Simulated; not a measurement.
# CeAl3Cu: parallel and opposed starts, part 3 of 3

A self-consistent run ends on one state, which hangs on the start. Several orders of CeAl3Cu are therefore started and their energies compared.

Plane-wave spin-polarised DFT; first run at PBE with U = 6 eV on Ce f; each input names its own settings.

So far, largest site moment (μB): step 2 (run 1 (ferro +)) 0.987; step 3 (run 2 (antiferro q=(1/2,1/2,1/2) +−)) 0.986; step 5 (order 4, typed as antiferro q=(0,0,1/2) +−) 0.990.

In doubt: a part-filled 4f shell, where there is one, can sit in one of many states (step 6), so energies may not be the lowest and differences between runs may mislead; couplings from runs with rigid moments are approximate, which bears on exchange couplings and what follows from them; derivatives with an open 4f shell can jump between states (in some of the runs), which bears on exchange couplings and what follows from them.

## 6. Start 5: ferro +

Level of this step: PBE with U = 6 eV on Ce f; plane-wave spin-polarised DFT, collinear, default PAW files, self-consistent single point.

An open shell under U can end in several orbital states, so this order is run again from the occupation matrices of the lowest run so far.

Input file input.yaml:

```yaml
crystal:
  lattice:
    - [-2.1133248, 2.1133248, 5.31179503]
    - [2.1133248, -2.1133248, 5.31179503]
    - [2.1133248, 2.1133248, -5.31179503]
  atoms:
    - { symbol: Ce, position: [0.98403421, 0.98403421, 0.0], spin: 1.0 }
    - { symbol: Al, position: [0.39268783, 0.39268783, 0.0] }
    - { symbol: Al, position: [0.23473363, 0.73473363, 0.5] }
    - { symbol: Al, position: [0.73473363, 0.23473363, 0.5] }
    - { symbol: Cu, position: [0.61810068, 0.61810068, 0.0] }
magnetization:
  spin_polarized: true
kpoints:
  mp_grid: { grid: [16, 16, 16] }
hamiltonian:
  xc: pbe
  hubbard:
    occupation_matrices:
      a0_more:
        matrix:
          - [0.0045, 0.0, 0.0, 0.0, -0.0003, 0.0, 0.0]
          - [0.0, 0.0033, 0.0, 0.0, 0.0, 0.0009, 0.0]
          - [0.0, 0.0, 0.0033, 0.0, 0.0, 0.0, -0.0009]
          - [0.0, 0.0, 0.0, 0.0047, 0.0, 0.0, 0.0]
          - [-0.0003, 0.0, 0.0, 0.0, 0.988, 0.0, 0.0]
          - [0.0, 0.0009, 0.0, 0.0, 0.0, 0.0035, 0.0]
          - [0.0, 0.0, -0.0009, 0.0, 0.0, 0.0, 0.0035]
      a0_less:
        matrix:
          - [0.0042, 0.0, 0.0, 0.0, 0.0, 0.0, 0.0]
          - [0.0, 0.0031, 0.0, 0.0, 0.0, 0.0008, 0.0]
          - [0.0, 0.0, 0.0031, 0.0, 0.0, 0.0, -0.0008]
          - [0.0, 0.0, 0.0, 0.0043, 0.0, 0.0, 0.0]
          - [0.0, 0.0, 0.0, 0.0, 0.0038, 0.0, 0.0]
          - [0.0, 0.0008, 0.0, 0.0, 0.0, 0.0032, 0.0]
          - [0.0, 0.0, -0.0008, 0.0, 0.0, 0.0, 0.0032]
    sites:
      - { site: 0, l: f, u_eff: 6.0, starting_ns: [{ spin: up, occupation_matrix: a0_more }, { spin: down, occupation_matrix: a0_less }] }
scf:
  occupations: { method: fermi_dirac, width: 0.1 }
  lower_state_search: "off"
checkpoint:
  write: ground.run
  compress: false
  write_wavefunctions: false
  write_every: 100000
```

The run is started by

```console
> dft run input.yaml --threads 4 --pin off --max-ram 8192MiB --backend cpu --events-out ev --progress --plain --runs-dir out
```

Numbers of over 12 decimals in the logs are rounded to 6 here.

What it wrote:

```text
[...]
k-point 1 ↑: bands = [... 16 lower, 7.6838, 8.5183, 8.9913, 9.5847, 11.4027, 11.4710, 12.2272, 12.3199, ... 6 higher]
  k-point 2 ↑: bands = [... 16 lower, 7.6741, 8.0750, 9.1915, 9.6663, 10.4928, 11.9309, 12.3634, 12.8007, ... 6 higher]
  k-point 620 ↓: bands = [... 16 lower, 9.2078, 9.2078, 10.4882, 11.2964, 11.5802, 11.5802, 13.3175, 13.3628, ... 6 higher]
Occupation matrices written to <dir>
[key lines of the parts left out:]
SCF converged after 15 iterations (13 of them on 26 bands)
Magnetization: 1.0197 μB (20.5099 up, 19.4901 down)
Free energy (F): -14814.881219 eV
Fermi energy:    10.375791 eV
```

Run time: 3.4 min. Hardware: 4 threads of Arm Neoverse V2, shared host; peak memory 3.2 GiB; 13 min of CPU time.

The run ends ferromagnetic, with moments up to 0.987 μB.

It ends on the same state as the earlier run of this order.

## 7. Start 6: antiferro q=(1/2,1/2,1/2) +−

An open shell under U can end in several orbital states, so this order is run again from the occupation matrices of the lowest run so far.

input.yaml: that of step 6 with these lines changed.

```diff
@@ -2,11 +2,16 @@
   lattice:
-    - [-2.1133248, 2.1133248, 5.31179503]
-    - [2.1133248, -2.1133248, 5.31179503]
-    - [2.1133248, 2.1133248, -5.31179503]
+    - [-4.2266496, 4.2266496, 10.62359006]
+    - [0.0, 0.0, 10.62359006]
+    - [0.0, 4.2266496, 0.0]
   atoms:
-    - { symbol: Ce, position: [0.98403421, 0.98403421, 0.0], spin: 1.0 }
-    - { symbol: Al, position: [0.39268783, 0.39268783, 0.0] }
-    - { symbol: Al, position: [0.23473363, 0.73473363, 0.5] }
-    - { symbol: Al, position: [0.73473363, 0.23473363, 0.5] }
-    - { symbol: Cu, position: [0.61810068, 0.61810068, 0.0] }
+    - { symbol: Ce, position: [0.0, 0.98403421, 0.0], spin: 1.0 }
+    - { symbol: Ce, position: [0.5, 0.98403421, 0.0], spin: -1.0 }
+    - { symbol: Al, position: [0.0, 0.39268783, 0.0] }
+    - { symbol: Al, position: [0.5, 0.39268783, 0.0] }
+    - { symbol: Al, position: [0.5, 0.73473363, 0.5] }
+    - { symbol: Al, position: [0.0, 0.73473363, 0.5] }
+    - { symbol: Al, position: [0.0, 0.23473363, 0.5] }
+    - { symbol: Al, position: [0.5, 0.23473363, 0.5] }
+    - { symbol: Cu, position: [0.0, 0.61810068, 0.0] }
+    - { symbol: Cu, position: [0.5, 0.61810068, 0.0] }
 magnetization:
@@ -14,3 +19,3 @@
 kpoints:
-  mp_grid: { grid: [16, 16, 16] }
+  mp_grid: { grid: [8, 16, 16] }
 hamiltonian:
@@ -39,2 +44,3 @@
       - { site: 0, l: f, u_eff: 6.0, starting_ns: [{ spin: up, occupation_matrix: a0_more }, { spin: down, occupation_matrix: a0_less }] }
+      - { site: 1, l: f, u_eff: 6.0, starting_ns: [{ spin: up, occupation_matrix: a0_less }, { spin: down, occupation_matrix: a0_more }] }
 scf:
```

What it wrote:

```text
[...]
k-point 2 ↑: bands = [... 36 lower, 9.6732, 10.4989, 10.5259, 10.7988, 10.8143, 11.4383, 11.5317, 11.9448, ... 7 higher]
  k-point 332 ↓: bands = [... 36 lower, 8.3724, 8.9404, 8.9404, 8.9605, 8.9605, 11.2068, 11.3843, 13.4771, ... 7 higher]
Bands: 59, of which v1, the nominal top of the filled ones, is band 40 counted from 1 (39 counted from 0)
Initial density: handed on by an earlier stage of this run
Starting moments: Σ|m| = 2 μB on 2 of 10 sites; this step starts from the density that it was given
[key lines of the parts left out:]
SCF converged after 13 iterations
Magnetization: 0.0000 μB (40.0000 up, 40.0000 down)
Free energy (F): -29629.761949 eV
Fermi energy:    10.375554 eV
```

Run time: 3.6 min. Hardware: 4 threads; peak memory 5 GiB.

The run was cut off at the time limit after its SCF loop had closed; no result of it is taken.

## 8. The states side by side

Lowest of the starts tried; no proof of the ground state. Ranking, by row:

```tsv
typed order	final state	order kept	energy over the lowest (meV an atom)	energy (meV a magnetic atom)	largest moment (μB)	net moment (μB a cell)	atoms
antiferro q=(0,0,1/2) +-	antiferromagnetic	yes	0	0	0.99	0	10
ferro +	ferromagnetic	yes	0.039	0.194	0.987	1.02	5
antiferro q=(1/2,1/2,1/2) +-	antiferromagnetic	yes	0.055	0.275	0.986	0	10
```

## 9. Do the couplings give these energies?

Couplings from a run on the lowest state (rigid moments), the nearest shells, then any above a tenth of the largest J:

```tsv
pair	distance (Å)	mean J (meV)	range within the shell (meV)
Ce–Ce	4.23	-0.0146	0
Ce–Ce	5.98	0.00759	0
Ce–Ce	6.09	0.00792	0
Ce–Ce	8.45	-0.00588	0
Ce–Ce	8.54	-0.00611	0
Ce–Ce	9.45	-0.00178	0
Ce–Ce	10.42	0.00294	0
Ce–Ce	10.62	-0.00687	0
```

With E = −Σ J e·e over ordered pairs, summed pair by pair out to 11.43 Å, the orders cost (meV a magnetic atom):

```tsv
typed order	self-consistent	from the couplings
antiferro q=(0,0,1/2) +-	0.0	0.0
ferro +	0.2	0.2
antiferro q=(1/2,1/2,1/2) +-	0.3	0.1
```

## 10. Outcome

| Property | Result |
| --- | --- |
| lowest state found | antiferromagnetic (typed antiferro q=(0,0,1/2) +−) |
| largest site moment in that state | 0.990 μB |
| net moment a cell in that state | 0 μB |
| next state | ferromagnetic, 0.194 meV a magnetic atom higher |

In words: Of the runs that finished, the antiferromagnetic state from the start «antiferro q=(0,0,1/2) +−» lies lowest, with moments up to 0.990 μB, 0.19 meV a magnetic atom below the next, a ferromagnetic state. The two lowest states lie so close that the mesh, the functional or spin–orbit coupling could swap them. The moments on Ce change by no more than 1 % between the orders, so they keep their size. A coupling run on the lowest state with moments reads a negative rotation (-0.13 meV a cell at q = (0.00, 0.06, 0.38) of its cell, a point of a coarse mesh), so another order, collinear or not, may lie lower; for orders in the ranking the self-consistent energies outweigh this reading. The couplings rank the orders otherwise than the self-consistent runs; why was not tested. Not in the ranking, since the run did not finish: «antiferro q=(0,1/2,0) +−».

Caveats: Only free energies at a smearing of 0.1 eV are compared; with states at the Fermi level the differences shift at zero width. Only 3 distinct end states were reached, which is no proof of the ground state: further patterns and wavevectors are not in the ranking. The cell is a computed entry of a database, at its computed volume; whether it is the phase that this substance takes at low temperature was not checked, so the results belong to this structure alone. The program's own search for lower states was off in the run that this rests on. Compounds of Ce, Sm and Yb can be of mixed valence; a U then imposes a local moment that the real crystal need not have. Open f shells have many stationary orbital fillings and no spin–orbit coupling acts here, so the state need not be the lowest and spin-only moments miss the orbital part.

[Logs and program files are shortened in this print: banners, set-up blocks, solver, clock and traceback lines can be left out without a mark of their own.]

[Logs are printed without paths, hosts, clocks, repeated set-up lines and the standing remarks that a program may print on its own settings, such as how far it seeks lower states.]

[Hosts, paths, dates, database ids (printed as entryN), source tags and the programs' standing remarks are cut or masked in the printed files.]

[Where a cell is said to come from a database of computed structures, the database is the Materials Project.]
